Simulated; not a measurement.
# Ga2O3: deformation potentials from strained cells

Aim: how do the band edges of Ga2O3 move and split under small strains? The cell was relaxed beforehand at this level; its volume lies 4.2 % under that of the starting entry.

Method: DFT PBEsol, scalar-relativistic, plane waves, PAW; PAW set soft_1.

## Step 1: Set-up

It takes space group Cmcm (No. 63, orthorhombic). The conventional cell has a = 2.789 Å, b = 9.276 Å, c = 7.150 Å, α = 90.00°, β = 90.00°, γ = 90.00°. Nearest to Ga lie 6 O at 1.95 to 2.14 Å. Nearest to Ga lie 6 O at 1.97 to 2.04 Å. Nearest to O lie 4 Ga at 1.97 to 2.14 Å. Nearest to O lie 4 Ga at 1.95 to 2.04 Å. Farther neighbours and most contacts between anions are not listed.

Structure file:

```cif
data_structure
_symmetry_space_group_name_H-M 'Cmcm'
_symmetry_Int_Tables_number 63
_cell_length_a 2.7888
_cell_length_b 9.2757
_cell_length_c 7.1501
_cell_angle_alpha 90.000
_cell_angle_beta 90.000
_cell_angle_gamma 90.000
_cell_volume 184.96
loop_
_atom_site_label
_atom_site_type_symbol
_atom_site_symmetry_multiplicity
_atom_site_Wyckoff_symbol
_atom_site_fract_x
_atom_site_fract_y
_atom_site_fract_z
_atom_site_occupancy
Ga1 Ga 4 c 0.50000 0.25164 0.25000 1
Ga2 Ga 4 a 0.00000 0.00000 0.50000 1
O1 O 8 f 0.50000 0.13819 0.92578 1
O2 O 4 c 0.50000 0.39468 0.75000 1
```

## Step 2: Tight relaxation

The runs that follow take small differences, which need a base closer to rest than an ordinary relaxation gives.

input.yaml

```yaml
crystal:
  lattice:
    - [1.394416882, -4.6378513661, 0.0]
    - [1.394416882, 4.6378513661, 0.0]
    - [0.0, 0.0, 7.1500988873]
  atoms:
    - { symbol: Ga, position: [0.2483600137, 0.7516399863, 0.75] }
    - { symbol: Ga, position: [0.7516399863, 0.2483600137, 0.25] }
    - { symbol: Ga, position: [0.0, 0.0, 0.0] }
    - { symbol: Ga, position: [0.0, 0.0, 0.5] }
    - { symbol: O, position: [0.361811124, 0.638188876, 0.4257830861] }
    - { symbol: O, position: [0.638188876, 0.361811124, 0.5742169139] }
    - { symbol: O, position: [0.638188876, 0.361811124, 0.9257830861] }
    - { symbol: O, position: [0.361811124, 0.638188876, 0.0742169139] }
    - { symbol: O, position: [0.1053243998, 0.8946756002, 0.25] }
    - { symbol: O, position: [0.8946756002, 0.1053243998, 0.75] }
kpoints:
  mp_grid: { grid: [8, 8, 4] }
hamiltonian:
  xc: pbesol
  pseudopotentials: { kind: paw, paw: { folder: soft_1 }, xc_functional: pbe }
scf:
  occupations: { method: fixed }
output:
  forces: true
  stress: true
  eigenvalues: true
basis:
  ecutwfc: 600.0
relax:
  adjacent_minimum: "off"
  f_tol: 0.001
  max_steps: 60
  cell: { stress_tol: 0.01 }
```

Run with:

```sh
$ dft run input.yaml --threads 8 --pin off --max-ram 16384MiB --backend cpu --events-out ev --progress --plain --runs-dir out
```

Numbers of over 12 decimals in the logs are rounded to 6 here.

The log of the run:

```text
Engine: dft, aarch64-unknown-linux-gnu
Pseudopotentials: kind: paw
Pseudopotential: Ga, paw, valence charge 13, recommended cutoff 420 eV (normal), soft_1/Ga.paw
Pseudopotential: O, paw, valence charge 6, recommended cutoff 420 eV (normal), soft_1/O.paw
Functional definition: PBEsol
  exchange = pbesol_x
  correlation = pbesol_c
Crystal: 10 atoms, lattice volume = 92.481 Å³
[...]
- { symbol: Ga, position: [0, 0, 0] }
    - { symbol: Ga, position: [0, 0, 0.500000] }
    - { symbol: O, position: [0.361810, 0.638190, 0.425809] }
    - { symbol: O, position: [0.638190, 0.361810, 0.574191] }
    - { symbol: O, position: [0.638190, 0.361810, 0.925809] }
    - { symbol: O, position: [0.361810, 0.638190, 0.074191] }
    - { symbol: O, position: [0.105298, 0.894702, 0.250000] }
    - { symbol: O, position: [0.894702, 0.105298, 0.750000] }
[key lines of the parts left out:]
SCF converged after 4 iterations
Free energy (F): -18339.372879 eV
Fermi energy:    10.479614 eV
P = ⅓ Tr σ = -0.0003 GPa (-0.003 kbar)
```

Elapsed: 19 s, on 8 threads of Arm Neoverse V1, shared host; peak memory 0.97 GiB.

Little changed from the start: no atom moved by 0.005 Å and no cell edge by 0.1 %.

This step gave:

```
free energy                         : -18339.3729 eV
pressure                            : -2.92e-4 GPa
energy per atom                     : -1833.9373 eV
volume per atom                     : 9.248 Å³/atom
VBM k                               : 0, 0.125, 0
CBM k                               : 0, 0, 0
gap on the ground-state mesh        : 1.488 eV
direct gap on the ground-state mesh : 1.530 eV
```

## Step 3: Curvature at the band edges

The curvature is taken from levels at small steps around each extremum, in 13 directions and at two step lengths.

input.yaml

```yaml
crystal:
  lattice:
    - [1.3945063439, -4.6378432541, 0.0]
    - [1.3945063439, 4.6378432541, 0.0]
    - [0.0, 0.0, 7.1493966736]
  atoms:
    - { symbol: Ga, position: [0.2483981995, 0.7516018005, 0.75] }
    - { symbol: Ga, position: [0.7516018005, 0.2483981995, 0.25] }
    - { symbol: Ga, position: [0.0, 0.0, 0.0] }
    - { symbol: Ga, position: [0.0, 0.0, 0.5] }
    - { symbol: O, position: [0.3618103884, 0.6381896116, 0.42580924] }
    - { symbol: O, position: [0.6381896116, 0.3618103884, 0.57419076] }
    - { symbol: O, position: [0.6381896116, 0.3618103884, 0.92580924] }
    - { symbol: O, position: [0.3618103884, 0.6381896116, 0.07419076] }
    - { symbol: O, position: [0.1052975012, 0.8947024988, 0.25] }
    - { symbol: O, position: [0.8947024988, 0.1052975012, 0.75] }
kpoints:
  mp_grid: { grid: [8, 8, 4] }
hamiltonian:
  xc: pbesol
  pseudopotentials: { kind: paw, paw: { folder: soft_1 }, xc_functional: pbe }
scf:
  occupations: { method: gaussian, width: 0.01 }
  n_extra_bands: 16
output:
  eigenvalues: true
  eigenstates:
    kpoints:
      - [0.0, 0.0, 0.0]
      - [0.001775541, 0.001775541, 0.0]
      - [-0.005905085, 0.005905085, 0.0]
      - [0.0, 0.0, 0.009102895]
      - [-0.002920029, 0.005431023, 0.0]
      - [0.005431023, -0.002920029, 0.0]
      - [0.001255497, 0.001255497, 0.006436718]
      - [0.001255497, 0.001255497, -0.006436718]
      [... 98 more points cut here ...]
basis:
  ecutwfc: 600.0
checkpoint:
  read: start.run
  write: ck
  compress: false
  write_wavefunctions: false
  write_every: 100000
```

The log of the run:

```text
Warning: checkpoint.read: basis.xc_grid differs: saved 2, current 1 (points along each axis for each point of the dense box; where the key is left out runs that use forces, runs that use the stress, dielectric runs by a finite field, finite-displacement phonons, runs of phonons.displacement_patterns under a GGA or a meta-GGA, phonons by method: dfpt, dielectric runs by the response, runs on support functions, runs on [...]
[...]
--- Band table (eV; the first three rows and the last of 63) ---
  k-point 0: bands = [... 40 lower, 9.5528, 9.5967, 9.9318, 10.4383, 11.9680, 14.7754, 16.6521, 17.9179, ... 12 higher]
  k-point 1: bands = [... 40 lower, 9.5421, 9.5867, 9.6195, 9.9108, 12.6998, 14.6021, 16.6072, 17.8769, ... 12 higher]
  k-point 2: bands = [... 40 lower, 9.5904, 9.5904, 9.6053, 9.6053, 13.8197, 13.8197, 17.0631, 17.0631, ... 12 higher]
  k-point 62: bands = [... 40 lower, 9.6854, 9.6854, 9.8098, 9.8098, 14.9554, 14.9554, 16.2244, 16.2244, ... 12 higher]
[key lines of the parts left out:]
SCF converged after 6 iterations
Free energy (F): -18339.372881 eV
Fermi energy:    11.223853 eV
```

It took 11 s on 8 threads; peak memory 0.96 GiB; 84 s of CPU time.

Numbers from this step:

- gap: 1.482 eV
- least direct gap at the extrema: 1.530 eV

Principal masses from central differences at 0.008 and 0.03 1/Å; none where several bands meet, where no mass tensor could be fitted or where the gap at the point is too small for a parabola. Band extrema:

```
      band           point      k1      k2  k3  valleys in the zone  degeneracy  E - E_VBM (eV)  direct gap there (eV)  m1 (m_e)  m2 (m_e)  m3 (m_e)  DOS mass of one valley (m_e)  conductivity mass (m_e)  non-parabolicity (1/eV)
conduction               Γ       0       0   0                    1           1           1.482                   1.53     0.175     0.185     0.196                         0.185                    0.185                        -
   valence  Γ-SIGMA_0 0.21  0.0572  0.0562   0                    2           1               0                  2.469     0.551      2.34      4.92                          1.85                     1.23                        -
```

The refined gap is 1.482 eV, 6 meV under the value on the ground-state mesh, which misses an extremum.

## Step 4: Strained cell: uniform, +0.5 %

Uniform scaling of the cell gives the volume potentials and the stiffness against it.

The cell differs from the one that the last finished run ended in (a 4.843 → 4.867 Å, b 4.843 → 4.867 Å, c 7.149 → 7.185 Å).

input.yaml

```yaml
crystal:
  lattice:
    - [1.4014788756, -4.6610324704, 0.0]
    - [1.4014788756, 4.6610324704, 0.0]
    - [0.0, 0.0, 7.1851436569]
  atoms:
    - { symbol: Ga, position: [0.2483981995, 0.7516018005, 0.75] }
    - { symbol: Ga, position: [0.7516018005, 0.2483981995, 0.25] }
    - { symbol: Ga, position: [0.0, 0.0, 0.0] }
    - { symbol: Ga, position: [0.0, 0.0, 0.5] }
    - { symbol: O, position: [0.3618103884, 0.6381896116, 0.42580924] }
    - { symbol: O, position: [0.6381896116, 0.3618103884, 0.57419076] }
    - { symbol: O, position: [0.6381896116, 0.3618103884, 0.92580924] }
    - { symbol: O, position: [0.3618103884, 0.6381896116, 0.07419076] }
    - { symbol: O, position: [0.1052975012, 0.8947024988, 0.25] }
    - { symbol: O, position: [0.8947024988, 0.1052975012, 0.75] }
kpoints:
  mp_grid: { grid: [8, 8, 4] }
hamiltonian:
  xc: pbesol
  pseudopotentials: { kind: paw, paw: { folder: soft_1 }, xc_functional: pbe }
scf:
  occupations: { method: gaussian, width: 0.01 }
  n_extra_bands: 10
output:
  forces: true
  stress: true
  eigenvalues: true
  eigenstates:
    kpoints:
      - [0.0, 0.0, 0.0]
      - [-0.057208004, -0.056164677, 0.0]
      - [-0.056164677, -0.057208004, 0.0]
  write_potential: true
  volumetric_format: npy
basis:
  ecutwfc: 600.0
relax:
  adjacent_minimum: "off"
  f_tol: 0.002
  max_steps: 30
```

The log of the run:

```text
[...]
- { symbol: Ga, position: [0, 0, 0] }
    - { symbol: Ga, position: [0, 0, 0.500000] }
    - { symbol: O, position: [0.362533, 0.637467, 0.425702] }
    - { symbol: O, position: [0.637467, 0.362533, 0.574298] }
    - { symbol: O, position: [0.637467, 0.362533, 0.925702] }
    - { symbol: O, position: [0.362533, 0.637467, 0.074298] }
    - { symbol: O, position: [0.106389, 0.893611, 0.250000] }
    - { symbol: O, position: [0.893611, 0.106389, 0.750000] }
[key lines of the parts left out:]
SCF converged after 6 iterations
Free energy (F): -18339.360281 eV
Fermi energy:    10.913844 eV
P = ⅓ Tr σ = -2.8505 GPa (-28.505 kbar)
```

The job ended after 26 s (8 threads; peak memory 0.97 GiB).

Step by step:

```
step  energy less that of the first step (eV)  largest force component (eV/Å)
   1                                   0.0000                          0.0911
   2                                  -0.0009                          0.0711
   3                                  -0.0018                          0.0092
   4                                  -0.0018                          0.0039
   5                                  -0.0018                          0.0007
```

Forces are held to the 8 operations that the run works with; a distortion that breaks them can't arise in this run.

The atoms that moved most (Å):

```
atom     dx      dy      dz  length
 O10  0.000   0.010   0.000   0.010
  O9  0.000  -0.010   0.000   0.010
  O6  0.000   0.007   0.001   0.007
  O8  0.000  -0.007   0.001   0.007
  O5  0.000  -0.007  -0.001   0.007
  O7  0.000   0.007  -0.001   0.007
```

Final coordinates:

```cif
data_structure
_symmetry_space_group_name_H-M 'P 1'
_symmetry_Int_Tables_number 1
_cell_length_a 4.8672
_cell_length_b 4.8672
_cell_length_c 7.1851
_cell_angle_alpha 90.000
_cell_angle_beta 90.000
_cell_angle_gamma 146.530
_cell_volume 93.87
loop_
_atom_site_label
_atom_site_type_symbol
_atom_site_fract_x
_atom_site_fract_y
_atom_site_fract_z
_atom_site_occupancy
Ga1 Ga 0.24839 0.75161 0.75000 1
Ga2 Ga 0.75161 0.24839 0.25000 1
Ga3 Ga 0.00000 0.00000 0.00000 1
Ga4 Ga 0.00000 0.00000 0.50000 1
O5 O 0.36253 0.63747 0.42570 1
O6 O 0.63747 0.36253 0.57430 1
O7 O 0.63747 0.36253 0.92570 1
O8 O 0.36253 0.63747 0.07430 1
O9 O 0.10639 0.89361 0.25000 1
O10 O 0.89361 0.10639 0.75000 1
```

From the run's Fermi level; bands 1 to 44 are filled. Levels at the listed points:

```
     k1       k2  k3  band 42 (eV)  band 43 (eV)  band 44 (eV)  band 45 (eV)  band 46 (eV)  band 47 (eV)
      0        0   0         -1.56        -1.208       -0.7151        0.6799          3.51         5.345
-0.0572  -0.0562   0        -1.386        -1.197       -0.6734         1.677         4.004         5.733
-0.0562  -0.0572   0        -1.386        -1.197       -0.6734         1.677         4.004         5.733
```

The pressure is -2.85 GPa.

## Step 5: Strained cell: uniform, -0.5 %

The same strain reversed: the difference of the two runs gives the linear term.

The cell differs from the one that the last finished run ended in (a 4.867 → 4.819 Å, b 4.867 → 4.819 Å, c 7.185 → 7.114 Å).

Changes to input.yaml since step 4:

```diff
@@ -2,5 +2,5 @@
   lattice:
-    - [1.4014788756, -4.6610324704, 0.0]
-    - [1.4014788756, 4.6610324704, 0.0]
-    - [0.0, 0.0, 7.1851436569]
+    - [1.3875338122, -4.6146540379, 0.0]
+    - [1.3875338122, 4.6146540379, 0.0]
+    - [0.0, 0.0, 7.1136496902]
   atoms:
```

The log of the run:

```text
[...]
Crystal: 10 atoms, lattice volume = 91.097 Å³
Basis set: ecut = 600 eV, 3047 PW (Γ), exchange–correlation on 80×80×120 points (8 copies of the dense FFT grid, shifted against one another)
Bands: 54, of which v1, the nominal top of the filled ones, is band 44 counted from 1 (43 counted from 0)
Symmetry: 8 space group operations
[...]
- { symbol: Ga, position: [0, 0, 0] }
    - { symbol: Ga, position: [0, 0, 0.500000] }
    - { symbol: O, position: [0.361117, 0.638883, 0.425930] }
    - { symbol: O, position: [0.638883, 0.361117, 0.574070] }
    - { symbol: O, position: [0.638883, 0.361117, 0.925930] }
    - { symbol: O, position: [0.361117, 0.638883, 0.074070] }
    - { symbol: O, position: [0.104259, 0.895741, 0.250000] }
    - { symbol: O, position: [0.895741, 0.104259, 0.750000] }
[key lines of the parts left out:]
SCF converged after 4 iterations
Free energy (F): -18339.359747 eV
Fermi energy:    11.541003 eV
P = ⅓ Tr σ = 3.0965 GPa (30.965 kbar)
```

The job ended after 23 s (8 threads; peak memory 0.97 GiB).

The steps of the relaxation:

```
step  energy less that of the first step (eV)  largest force component (eV/Å)
   1                                   0.0000                          0.0953
   2                                  -0.0009                          0.0739
   3                                  -0.0017                          0.0075
   4                                  -0.0018                          0.0032
   5                                  -0.0018                          0.0012
```

Forces are held to the 8 operations that the run works with; a distortion that breaks them can't arise in this run.

The relaxed structure:

```xyz
10
Lattice="1.3875 -4.6147 0.0000 1.3875 4.6147 0.0000 0.0000 0.0000 7.1136" Properties=species:S:1:pos:R:3 pbc="T T T"
Ga    1.3875    2.3220    5.3352
Ga    1.3875   -2.3220    1.7784
Ga    0.0000    0.0000    0.0000
Ga    0.0000    0.0000    3.5568
O     1.3875    1.2818    3.0299
O     1.3875   -1.2818    4.0837
O     1.3875   -1.2818    6.5867
O     1.3875    1.2818    0.5269
O     1.3875    3.6524    1.7784
O     1.3875   -3.6524    5.3352
```

From the run's Fermi level; bands 1 to 44 are filled. Levels at the listed points:

```
     k1       k2  k3  band 42 (eV)  band 43 (eV)  band 44 (eV)  band 45 (eV)  band 46 (eV)  band 47 (eV)
      0        0   0        -1.696        -1.378       -0.8587        0.8108         3.593         5.513
-0.0572  -0.0562   0        -1.515        -1.363       -0.8044         1.789         4.106         5.898
-0.0562  -0.0572   0        -1.515        -1.363       -0.8044         1.789         4.106         5.898
```

The pressure is 3.10 GPa.

## Step 6: Strained cell: along x, +0.5 %

A stretch along x gives the potentials and stresses for that axis.

Changes to input.yaml since step 5:

```diff
@@ -2,5 +2,5 @@
   lattice:
-    - [1.3875338122, -4.6146540379, 0.0]
-    - [1.3875338122, 4.6146540379, 0.0]
-    - [0.0, 0.0, 7.1136496902]
+    - [1.4014788756, -4.6378432541, 0.0]
+    - [1.4014788756, 4.6378432541, 0.0]
+    - [0.0, 0.0, 7.1493966736]
   atoms:
```

The log of the run:

```text
[...]
Crystal: 10 atoms, lattice volume = 92.940 Å³
Basis set: ecut = 600 eV, 3099 PW (Γ), exchange–correlation on 80×80×120 points (8 copies of the dense FFT grid, shifted against one another)
Bands: 54, of which v1, the nominal top of the filled ones, is band 44 counted from 1 (43 counted from 0)
Symmetry: 8 space group operations
[...]
- { symbol: Ga, position: [0.751216, 0.248784, 0.25] }
    - { symbol: Ga, position: [0, 0, 0] }
    - { symbol: Ga, position: [0, 0, 0.5] }
    - { symbol: O, position: [0.361924, 0.638076, 0.426103] }
    - { symbol: O, position: [0.638076, 0.361924, 0.573897] }
    - { symbol: O, position: [0.638076, 0.361924, 0.926103] }
    - { symbol: O, position: [0.361924, 0.638076, 0.073897] }
    - { symbol: O, position: [0.105382, 0.894618, 0.25] }
    - { symbol: O, position: [0.894618, 0.105382, 0.750000] }
[key lines of the parts left out:]
SCF converged after 6 iterations
Free energy (F): -18339.369339 eV
Fermi energy:    11.111872 eV
P = ⅓ Tr σ = -1.1682 GPa (-11.682 kbar)
```

The job ended after 22 s (8 threads; peak memory 0.96 GiB).

No atom moved by 0.005 Å in the relaxation.

From the run's Fermi level; bands 1 to 44 are filled. Levels at the listed points:

```
     k1       k2  k3  band 42 (eV)  band 43 (eV)  band 44 (eV)  band 45 (eV)  band 46 (eV)  band 47 (eV)
      0        0   0        -1.573        -1.243       -0.7553        0.7115         3.504         5.412
-0.0572  -0.0562   0        -1.401        -1.233       -0.7055         1.704         4.005           5.8
-0.0562  -0.0572   0        -1.401        -1.233       -0.7055         1.704         4.005           5.8
```

## Step 7: Strained cell: along x, -0.5 %

The opposite sign, so that central differences cancel the even orders.

Changes to input.yaml since step 6:

```diff
@@ -2,4 +2,4 @@
   lattice:
-    - [1.4014788756, -4.6378432541, 0.0]
-    - [1.4014788756, 4.6378432541, 0.0]
+    - [1.3875338122, -4.6378432541, 0.0]
+    - [1.3875338122, 4.6378432541, 0.0]
     - [0.0, 0.0, 7.1493966736]
```

The log of the run:

```text
[...]
Crystal: 10 atoms, lattice volume = 92.015 Å³
Basis set: ecut = 600 eV, 3075 PW (Γ), exchange–correlation on 80×80×120 points (8 copies of the dense FFT grid, shifted against one another)
Bands: 54, of which v1, the nominal top of the filled ones, is band 44 counted from 1 (43 counted from 0)
Symmetry: 8 space group operations
[...]
- { symbol: Ga, position: [0, 0, 0] }
    - { symbol: Ga, position: [0, 0, 0.500000] }
    - { symbol: O, position: [0.361689, 0.638311, 0.425536] }
    - { symbol: O, position: [0.638311, 0.361689, 0.574464] }
    - { symbol: O, position: [0.638311, 0.361689, 0.925536] }
    - { symbol: O, position: [0.361689, 0.638311, 0.074464] }
    - { symbol: O, position: [0.105196, 0.894804, 0.250000] }
    - { symbol: O, position: [0.894804, 0.105196, 0.750000] }
[key lines of the parts left out:]
SCF converged after 5 iterations
Free energy (F): -18339.369244 eV
Fermi energy:    11.336252 eV
P = ⅓ Tr σ = 1.2056 GPa (12.056 kbar)
```

Elapsed: 21 s, on 8 threads; peak memory 0.96 GiB; 2.6 min of CPU time.

Hardly anything moved in the relaxation; the energy changed by under 0.2 meV an atom.

From the run's Fermi level; bands 1 to 44 are filled. Levels at the listed points:

```
     k1       k2  k3  band 42 (eV)  band 43 (eV)  band 44 (eV)  band 45 (eV)  band 46 (eV)  band 47 (eV)
      0        0   0        -1.674        -1.342       -0.8161        0.7769         3.601         5.444
-0.0572  -0.0562   0        -1.497        -1.325       -0.7701          1.76         4.106          5.83
-0.0562  -0.0572   0        -1.497        -1.325       -0.7701          1.76         4.106          5.83
```

[end of part 1 of 2]

[Launcher and loader lines and one remark on files are left out of these logs.]

[Logs are printed without paths, hosts, clocks, repeated set-up lines and the standing remarks that a program may print on its own settings, such as how far it seeks lower states.]

[Hosts, paths, dates, database ids (printed as entryN), source tags and the programs' standing remarks are cut or masked in the printed files.]
